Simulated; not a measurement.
# LaAl4 with a Al vacancy: unfolded bands

Aim: the bands of LaAl4 with a Al vacancy unfolded onto the small cell's zone, to see what the defect does to them. Spin–orbit coupling is left out of the bands throughout.

Calculated with an electronic-structure code; DFT, PBEsol+U, plane-wave PAW, default files, scalar-relativistic.

## (1) The host crystal

The structure is orthorhombic, space group Immm (No. 71). Conventional cell: a = 4.338 Å, b = 4.360 Å, c = 11.180 Å, α = 90.00°, β = 90.00°, γ = 90.00°. Nearest to La lie 16 Al at 3.33 to 3.55 Å. Al has 8 Al at 2.65 to 3.08 Å and 4 La at 3.53 to 3.55 Å nearest. Nearest to Al lie 5 Al at 2.57 to 2.65 Å and 4 La at 3.33 Å. Farther neighbours are not listed.

## (2) The host crystal

The perfect host is the reference for the supercell.

The input, input.yaml:

```yaml
crystal:
  lattice:
    - [-2.16894807, 2.1800941467, 5.5901744]
    - [2.16894807, -2.1800941467, 5.5901744]
    - [2.16894807, 2.1800941467, -5.5901744]
  atoms:
    - { symbol: La, position: [0.0, 0.0, 0.0] }
    - { symbol: Al, position: [0.7505731, 0.2505731, 0.5] }
    - { symbol: Al, position: [0.2494269, 0.7494269, 0.5] }
    - { symbol: Al, position: [0.38507454, 0.38507454, 0.0] }
    - { symbol: Al, position: [0.61492546, 0.61492546, 0.0] }
kpoints:
  mp_grid: { grid: [8, 8, 8] }
scf:
  occupations: { method: fermi_dirac, width: 0.05 }
  n_extra_bands: 4
hamiltonian:
  xc: pbesol
  pseudopotentials: { kind: paw }
  hubbard: [{ species: La, l: f, u_eff: 6 }]
output:
  forces: true
  stress: true
```

Run with:

```
> dft run input.yaml --threads 4 --pin off --max-ram 12288MiB --backend cpu --events-out ev --progress --plain --runs-dir out
```

Numbers of over 12 decimals in the logs are rounded to 6 here.

The program printed:

```text
basis.fft_grid_basis auto: the FFT boxes are laid along the combinations [[1, 0, 1], [0, 1, 1], [0, 0, 1]] of the cell's own vectors, 4.360, 4.338 and 6.380 Å long. The dense box has 30×30×45 points. Along the cell's own vectors, as sized, it would have 45×45×45, 2.25 times as many. Of the 8 symmetry operations that the crystal satisfies within crystal.symmetry.tolerance (time reversal apart; of a slab, those that ke [...]
La: projections on atomic orbitals take those of the free atom [Kr 4d10] 4f0 5s2 5p6 5d1 6s2, of charge +0.00 (hamiltonian.pseudopotentials.projection_atoms); the dataset's partial waves leave at most 1.9e-5 of an orbital's norm unspanned inside its sphere
Al: projections on atomic orbitals take those of the free atom [Ne] 3s2 3p1, of charge +0.00 (hamiltonian.pseudopotentials.projection_atoms); the dataset's partial waves leave at most 3.3e-8 of an orbital's norm unspanned inside its sphere
scf.n_extra_bands = 4 over 12 filled bands (N_el = 23.0): the run solves 16 bands
Engine: dft, x86_64-unknown-linux-gnu
Pseudopotentials: kind: paw
Pseudopotential: La, paw, valence charge 11, recommended cutoff 420 eV (normal), La.paw
Pseudopotential: Al, paw, valence charge 3, recommended cutoff 420 eV (normal), Al.paw
Functional definition: PBEsol
  exchange = pbesol_x
  correlation = pbesol_c
Crystal: 5 atoms, lattice volume = 105.733 Å³
Basis set: ecut = 420 eV, 2079 PW (Γ), FFT grids on a1+a3, a2+a3, a3, exchange–correlation on 60×60×90 points (8 copies of the dense FFT grid, shifted against one another)
Bands: 16, of which v1, the nominal top of the filled ones, is band 12 counted from 1 (11 counted from 0)
Symmetry: 8 space group operations
Space group: Immm (ITA 71), of the structure as read, at distance tolerance 4.7e-5 Å
k-points: 95 of 512
Non-local potential: La, projectors of the file, l = 0: 3, l = 1: 2, l = 2: 2, l = 3: 3
Non-local potential: Al, projectors of the file, l = 0: 2, l = 1: 2, l = 2: 1
PAW form: soft (Blöchl's): semilocal exchange-correlation on the pseudo side does not see the compensation charge
PAW frozen core: La, regenerated for the run's functional, and the local potential with it (the file was generated under x = pbe(κ = 0.804, μ = 0.219515), c = pbe(β = 0.066725))
PAW frozen core: Al, regenerated for the run's functional, and the local potential with it (the file was generated under x = pbe(κ = 0.804, μ = 0.219515), c = pbe(β = 0.066725))
PAW one-centre angular grid: La, 590 points (default); XC on 64 Gauss nodes
PAW one-centre angular grid: Al, 110 points (default); XC on 64 Gauss nodes
Initial density: superposition of atomic densities (chi_scale 0.1, normalization cell, long waves of neutral atoms under a Hubbard term (reshape's long-wave potential 0.00 eV rms, cloud 3.28 Å wide))
Initial wavefunctions: pseudopotential atomic-orbital guess
Functional: x = pbesol(κ = 0.804, μ = 0.123457), c = pbesol(β = 0.046)
SCF iter   1: F=—  HF=-8261.147378 eV  |F-HF|=—  |Δ(HF+E_count)|=         —  Δρ=2.38e-2  dr2=9.46e-1  ethr=3.10e-3  ⟨swp⟩=8.3  Hψ=10552  notcnv=0
preconditioner: auto → Kerker (q_TF=auto, 2.116 Å⁻¹)  [metal: Δε(μ)=0.013 eV  Ē_g=5.362 eV  σ=0.050 eV  W_gap=0.07  n_scr=14 (ndim 8)  ℏωp=14.0 eV  f_vac=0.000  D(μ)=2.65/eV (n_scr^D=14)]
SCF iter   2: F=—  HF=-8260.945394 eV  |F-HF|=—  |Δ(HF+E_count)|=   2.02e-1  Δρ=1.48e-2  dr2=3.42e-1  ethr=3.10e-3  ⟨swp⟩=2.3  Hψ=2635  notcnv=0
SCF iter   3: F=—  HF=-8260.812787 eV  |F-HF|=—  |Δ(HF+E_count)|=   1.33e-1  Δρ=1.85e-3  dr2=3.48e-3  ethr=1.49e-3  ⟨swp⟩=3.9  Hψ=3198  notcnv=0
SCF iter   4: F=—  HF=-8260.811426 eV  |F-HF|=—  |Δ(HF+E_count)|=   1.36e-3  Δρ=2.14e-4  dr2=6.49e-5  ethr=1.51e-5  ⟨swp⟩=2.4  Hψ=2533  notcnv=0
SCF iter   5: F=—  HF=-8260.811407 eV  |F-HF|=—  |Δ(HF+E_count)|=   1.90e-5  Δρ=4.83e-5  dr2=3.43e-6  ethr=2.82e-7  ⟨swp⟩=2.3  Hψ=2518  notcnv=0
SCF iter   6: F=—  HF=-8260.811406 eV  |F-HF|=—  |Δ(HF+E_count)|=   3.62e-7  Δρ=1.04e-5  dr2=1.68e-7  ethr=1.49e-8  ⟨swp⟩=2.5  Hψ=2563  notcnv=0
SCF iter   7: F=-8260.811406 eV  HF=-8260.811406 eV  |F-HF|=3.05e-9  |Δ(HF+E_count)|=   2.71e-8  Δρ=1.71e-6  dr2=5.41e-9  ethr=4.35e-10  ⟨swp⟩=4.9  Hψ=5518  notcnv=0
SCF 1 converged in 7 iterations: F = -8260.811406 eV  dr2 = 5.41e-9
  greatest PAW one-centre occupation: 0.972 electrons in one spin orbital (limit 2), on the La atom at site 0 (counted from 0), in its partial waves of l = 0
SCF converged after 7 iterations
Free energy (F): -8260.811406 eV
Harris-Foulkes:  -8260.811406 eV  (|F-HF|=3.05e-9)
Internal energy: -8260.791583 eV  (E = F + TS)
E sigma→0 (E₀):  -8260.801495 eV
Entropy (-TS):   -0.019823 eV (-3.965 meV/atom)
Fermi energy:    8.761811 eV
--- Per-component energies (eV) ---
  E_band       = -23.758406
  E_kinetic    = 282.221127
  E_local      = -393.115984  (includes V_loc(G=0)·N_el)
  E_nonlocal   = 136.998415
  E_hartree    = 145.612777
  E_xc         = -295.363542
  E_vxc        = -263.031882  (∫ρ·V_xc dr)
  E_hubbard    = 0.175532  (on-site DFT+U / exact-exchange correction)
  E_vhub       = 0.174692  (the Hubbard potential's part of the band-sum identity)
  E_paw        = -7146.578609  (= ΣΔE_a)
  E_vpaw       = -78.229499  (= ΣTr[D̂ρ^β])
  E_aug_tail   = -0.000010  (compensation charges beyond the density's cutoff)
  E_ewald      = -990.987354
  E_core_change = 0.246066  (= ΣΔE_core)
  E_smearing   = -0.019823  (= −TS)
  E_closure    = -0.000000  (closes the sum)
  Σ components = -8260.811406   (vs F -8260.811406, Δ=0.00e0)
--- Forces (eV/Å), atoms counted from 1 ---
  atom   1  La     0.00000000    -0.00000000    -0.00000000
  atom   2  Al     0.00000000     0.00000000    -0.00461726
  atom   3  Al    -0.00000000    -0.00000000     0.00461726
  atom   4  Al     0.00000000     0.00000000     0.14540709
  atom   5  Al    -0.00000000    -0.00000000    -0.14540709
  max |Σ_I F_I| component: 1.18e-30 eV/Å
--- Stress (GPa, compression-positive) ---
       -1.016716       0.000000      -0.000000
        0.000000      -1.237358       0.000000
       -0.000000       0.000000       0.185042
  P = ⅓ Tr σ = -0.6897 GPa (-6.897 kbar)
Occupation matrices written to <dir>
```

It took 3 s on 4 threads of Intel Xeon Platinum 8488C (Sapphire Rapids), shared host; peak memory 0.75 GiB.

Reading the cycles: dr2 is the Hartree energy of the density residual (eV), the measure of convergence; HF is the Harris–Foulkes estimate of the energy, which meets the free energy F at convergence.

Numbers from this step:

- free energy: -8260.8114 eV
- energy at zero smearing: -8260.8015 eV
- smearing term TS: 0.01982 eV
- Fermi energy: 8.762 eV
- symmetry operations: 8
- pressure: -0.6897 GPa

Forces of up to 0.15 eV/Å remain, so this geometry is not at rest at this level.

## (3) Relaxing the atoms

System of this step: La4Al15. The cell holds 19 atoms: 4 La and 15 Al. Cell: a = 6.150 Å, b = 8.851 Å, c = 8.851 Å, α = 78.3°, β = 69.9°, γ = 69.9°. It derives from LaAl4. How the cell was made: vacancy; removed: Al. Nearest the centre at fractional (0.625, 0.874, 0.376): Al18 at 2.65 Å, Al19 at 2.65 Å, Al13 at 2.65 Å, Al12 at 2.65 Å, Al8 at 3.08 Å, Al11 at 3.08 Å, Al9 at 3.08 Å, La3 at 3.53 Å.

Atoms near a foreign or missing neighbour move off the ideal sites, so they are relaxed first.

The input, input.yaml:

```yaml
crystal:
  lattice:
    - [4.33789614, -4.3601882934, 0.0]
    - [6.50684421, 2.1800941467, -5.5901744]
    - [6.50684421, 2.1800941467, 5.5901744]
  atoms:
    - { symbol: La, position: [0.0, 0.0, 0.0] }
    - { symbol: La, position: [0.25, 0.25, 0.25] }
    - { symbol: La, position: [0.5, 0.5, 0.5] }
    - { symbol: La, position: [0.75, 0.75, 0.75] }
    - { symbol: Al, position: [0.875, 0.1244269, 0.6255731] }
    - { symbol: Al, position: [0.125, 0.3744269, 0.8755731] }
    - { symbol: Al, position: [0.375, 0.6244269, 0.1255731] }
    - { symbol: Al, position: [0.125, 0.8755731, 0.3744269] }
    - { symbol: Al, position: [0.375, 0.1255731, 0.6244269] }
    - { symbol: Al, position: [0.625, 0.3755731, 0.8744269] }
    - { symbol: Al, position: [0.875, 0.6255731, 0.1244269] }
    - { symbol: Al, position: [0.0, 0.61492546, 0.38507454] }
    - { symbol: Al, position: [0.25, 0.86492546, 0.63507454] }
    - { symbol: Al, position: [0.5, 0.11492546, 0.88507454] }
    - { symbol: Al, position: [0.75, 0.36492546, 0.13507454] }
    - { symbol: Al, position: [0.0, 0.38507454, 0.61492546] }
    - { symbol: Al, position: [0.25, 0.63507454, 0.86492546] }
    - { symbol: Al, position: [0.5, 0.88507454, 0.11492546] }
    - { symbol: Al, position: [0.75, 0.13507454, 0.36492546] }
kpoints:
  mp_grid: { grid: [6, 4, 4] }
scf:
  occupations: { method: fermi_dirac, width: 0.05 }
  n_extra_bands: 21
hamiltonian:
  xc: pbesol
  pseudopotentials: { kind: paw }
  hubbard: [{ species: La, l: f, u_eff: 6 }]
output:
  forces: true
relax:
  f_tol: 0.04
  max_steps: 40
```

The program printed:

```text
[...]
Crystal: 19 atoms, lattice volume = 422.931 Å³
Basis set: ecut = 420 eV, 8283 PW (Γ), exchange–correlation on 90×120×120 points (8 copies of the dense FFT grid, shifted against one another)
Bands: 66, of which v1, the nominal top of the filled ones, is band 45 counted from 1 (44 counted from 0)
Symmetry: 2 space group operations
[...]
k-points: 34 of 96 (time reversal used)
[...]
SCF iter   1: F=—  HF=-32519.143384 eV  |F-HF|=—  |Δ(HF+E_count)|=         —  Δρ=2.36e-2  dr2=4.29e0  ethr=3.10e-3  ⟨swp⟩=7.4  Hψ=12088  notcnv=0  defer=26
[...]
SCF iter   6: F=-32517.699348 eV  HF=-32517.699360 eV  |F-HF|=1.17e-5  |Δ(HF+E_count)|=   4.44e-5  Δρ=4.30e-5  dr2=2.62e-5  ethr=4.49e-8  ⟨swp⟩=4.3  Hψ=8595  notcnv=0
SCF 1 converged in 6 iterations: F = -32517.699348 eV  dr2 = 2.62e-5
[...]
relax step   1: F+E_penalty+E_count = -32517.69934836 eV  Δ(F+E_penalty+E_count) = +0.000e0 eV  max|allowed force component| = 5.528e-1 eV/Å  Δτ_max = 0.0000 Å  (6 SCF iters, dr2 threshold 4.00e-5 eV, accepted)
[...]
iter 1 solved again at ethr=1.16e-4 eV; its pass at ethr=3.10e-3 eV (dr2=1.03e-1 eV) is discarded
[...]
SCF iter   5: F=-32518.033490 eV  HF=-32518.033490 eV  |F-HF|=1.67e-7  |Δ(HF+E_count)|=   4.21e-6  Δρ=1.58e-5  dr2=1.54e-6  ethr=2.15e-8  ⟨swp⟩=5.0  Hψ=7233  notcnv=0
SCF 2 converged in 5 iterations: F = -32518.033490 eV  dr2 = 1.54e-6
relax step   2: F+E_penalty+E_count = -32518.03348966 eV  Δ(F+E_penalty+E_count) = -3.341e-1 eV  max|allowed force component| = 2.611e-1 eV/Å  Δτ_max = 0.1948 Å  (5 SCF iters, dr2 threshold 1.91e-5 eV, accepted)
SCF iter   1: F=—  HF=-32518.204094 eV  |F-HF|=—  |Δ(HF+E_count)|=         —  Δρ=3.99e-3  dr2=1.69e-1  ethr=1.05e-3  ⟨swp⟩=6.2  Hψ=7566  notcnv=0  defer=144
[...]
SCF iter   5: F=-32518.161358 eV  HF=-32518.161358 eV  |F-HF|=5.69e-7  |Δ(HF+E_count)|=   7.51e-6  Δρ=1.56e-5  dr2=1.54e-6  ethr=4.79e-9  ⟨swp⟩=4.1  Hψ=8870  notcnv=0
SCF 3 converged in 5 iterations: F = -32518.161358 eV  dr2 = 1.54e-6
[...]
relax step   3: F+E_penalty+E_count = -32518.16135763 eV  Δ(F+E_penalty+E_count) = -1.279e-1 eV  max|allowed force component| = 1.048e-1 eV/Å  Δτ_max = 0.1821 Å  (5 SCF iters, dr2 threshold 4.26e-6 eV, accepted)
[...]
relax step   4: F+E_penalty+E_count = -32518.18659885 eV  Δ(F+E_penalty+E_count) = -2.524e-2 eV  max|allowed force component| = 3.468e-2 eV/Å  Δτ_max = 0.2000 Å  (6 SCF iters, dr2 threshold 1.77e-6 eV, accepted)
[...]
SCF iter   2: F=-32518.186599 eV  HF=-32518.186599 eV  |F-HF|=4.95e-8  |Δ(HF+E_count)|=   1.75e-8  Δρ=2.57e-6  dr2=8.30e-8  ethr=1.12e-10  ⟨swp⟩=3.1  Hψ=6507  notcnv=0
SCF 5 converged in 2 iterations: F = -32518.186599 eV  dr2 = 8.30e-8
relax step   5: F+E_penalty+E_count = -32518.18659891 eV  Δ(F+E_penalty+E_count) = -5.495e-8 eV  max|allowed force component| = 3.470e-2 eV/Å  Δτ_max = 0.0000 Å  (2 SCF iters, accepted)
SCF converged after 2 iterations
Free energy (F): -32518.186599 eV
[...]
Internal energy: -32518.109046 eV  (E = F + TS)
E sigma→0 (E₀):  -32518.147822 eV
Entropy (-TS):   -0.077553 eV (-4.082 meV/atom)
Fermi energy:    8.299156 eV
[...]
--- Forces (eV/Å), atoms counted from 1 ---
  atom   1  La    -0.01428230    -0.02111085     0.02086294
  atom   2  La     0.01428230     0.02111085     0.02086294
  atom   3  La     0.00136616    -0.01529479    -0.01680253
  atom   4  La    -0.00136616     0.01529479    -0.01680253
  atom   5  Al     0.01649972     0.01482895    -0.02199991
  atom   6  Al    -0.00000000     0.00000000    -0.01476631
  atom   7  Al    -0.01649972    -0.01482895    -0.02199991
  atom   8  Al     0.00000000    -0.00000000    -0.01566744
  atom   9  Al    -0.00278169     0.01635532     0.00165904
  atom  10  Al     0.00000000    -0.00000000    -0.00572824
  atom  11  Al     0.00278169    -0.01635532     0.00165904
  atom  12  Al    -0.01858033    -0.00348872     0.01432744
  atom  13  Al     0.01858033     0.00348872     0.01432744
  atom  14  Al     0.00690387    -0.02420497     0.00169324
  atom  15  Al    -0.00690387     0.02420497     0.00169324
  atom  16  Al    -0.02035198    -0.00627233    -0.00941474
  atom  17  Al     0.02035198     0.00627233    -0.00941474
  atom  18  Al    -0.03469691    -0.00031591     0.02771408
  atom  19  Al     0.03469691     0.00031591     0.02771408
  max |Σ_I F_I| component: 8.28e-5 eV/Å
Occupation matrices written to <dir>
--- Relaxed structure (5 steps of the walk, 5 accepted, 0 SCFs on fresh bases) ---
  F+E_penalty+E_count = -32518.18659891 eV   max|allowed force component| = 3.470e-2 eV/Å
  atoms:
    - { symbol: La, position: [0.018147, 0.000145423, -0.0090186] }
    - { symbol: La, position: [0.231853, 0.259019, 0.249855] }
    - { symbol: La, position: [0.491059, 0.495680, 0.497902] }
    - { symbol: La, position: [0.758941, 0.752098, 0.754320] }
    - { symbol: Al, position: [0.875961, 0.120290, 0.617657] }
    - { symbol: Al, position: [0.125000, 0.374345, 0.875655] }
    - { symbol: Al, position: [0.374039, 0.632343, 0.129710] }
    - { symbol: Al, position: [0.125000, 0.876583, 0.373417] }
    - { symbol: Al, position: [0.367079, 0.137592, 0.636705] }
    - { symbol: Al, position: [0.625000, 0.375147, 0.874853] }
    - { symbol: Al, position: [0.882921, 0.613295, 0.112408] }
    - { symbol: Al, position: [-0.064393, 0.651679, 0.384416] }
    - { symbol: Al, position: [0.314393, 0.865584, 0.598321] }
    - { symbol: Al, position: [0.509906, 0.103743, 0.899579] }
    - { symbol: Al, position: [0.740094, 0.350421, 0.146257] }
    - { symbol: Al, position: [-0.010735, 0.396483, 0.605668] }
    - { symbol: Al, position: [0.260735, 0.644332, 0.853517] }
    - { symbol: Al, position: [0.537837, 0.890616, 0.163821] }
    - { symbol: Al, position: [0.712163, 0.086179, 0.359384] }
```

Run time: 71 s. Hardware: 4 threads; peak memory 2.2 GiB.

This run has no spin polarisation although its electron count is odd.

Step by step:

```tsv
step	energy less that of the first step (eV)	largest force component (eV/Å)
1	0.0000	0.5528
2	-0.3341	0.2611
3	-0.4620	0.1048
4	-0.4873	0.0347
5	-0.4873	0.0347
```

Forces are held to the 2 operations that the run works with; a distortion that breaks them can't arise in this run.

The atoms that moved most (Å):

```tsv
atom	dx	dy	dz	length
Al19	-0.518	0.046	0.242	0.574
Al18	0.518	-0.046	0.242	0.574
Al12	-0.044	0.359	-0.209	0.418
Al13	0.044	-0.359	-0.209	0.418
Al15	-0.065	0.036	0.144	0.162
Al14	0.065	-0.036	0.144	0.162
Al9	0.124	0.088	0.001	0.152
Al11	-0.124	-0.088	0.001	0.152
```

This step gave:

```
free energy             : -32518.1866 eV
energy at zero smearing : -32518.1478 eV
smearing term TS        : 0.07755 eV
Fermi energy            : 8.299 eV
symmetry operations     : 2
```

The relaxation ends 26 meV an atom lower, with a largest force component of 0.035 eV/Å.

(Part 1 of 2 ends here.)

[Logs are printed without paths, hosts, clocks, repeated set-up lines and the standing remarks that a program may print on its own settings, such as how far it seeks lower states.]

[Hosts, paths, dates, database ids (printed as entryN), source tags and the programs' standing remarks are cut or masked in the printed files.]

[Maps of the electrostatic potential energy from the program leave out the sawtooth potential of an applied field or a dipole correction, so their vacuum need not be flat; work functions include it.]
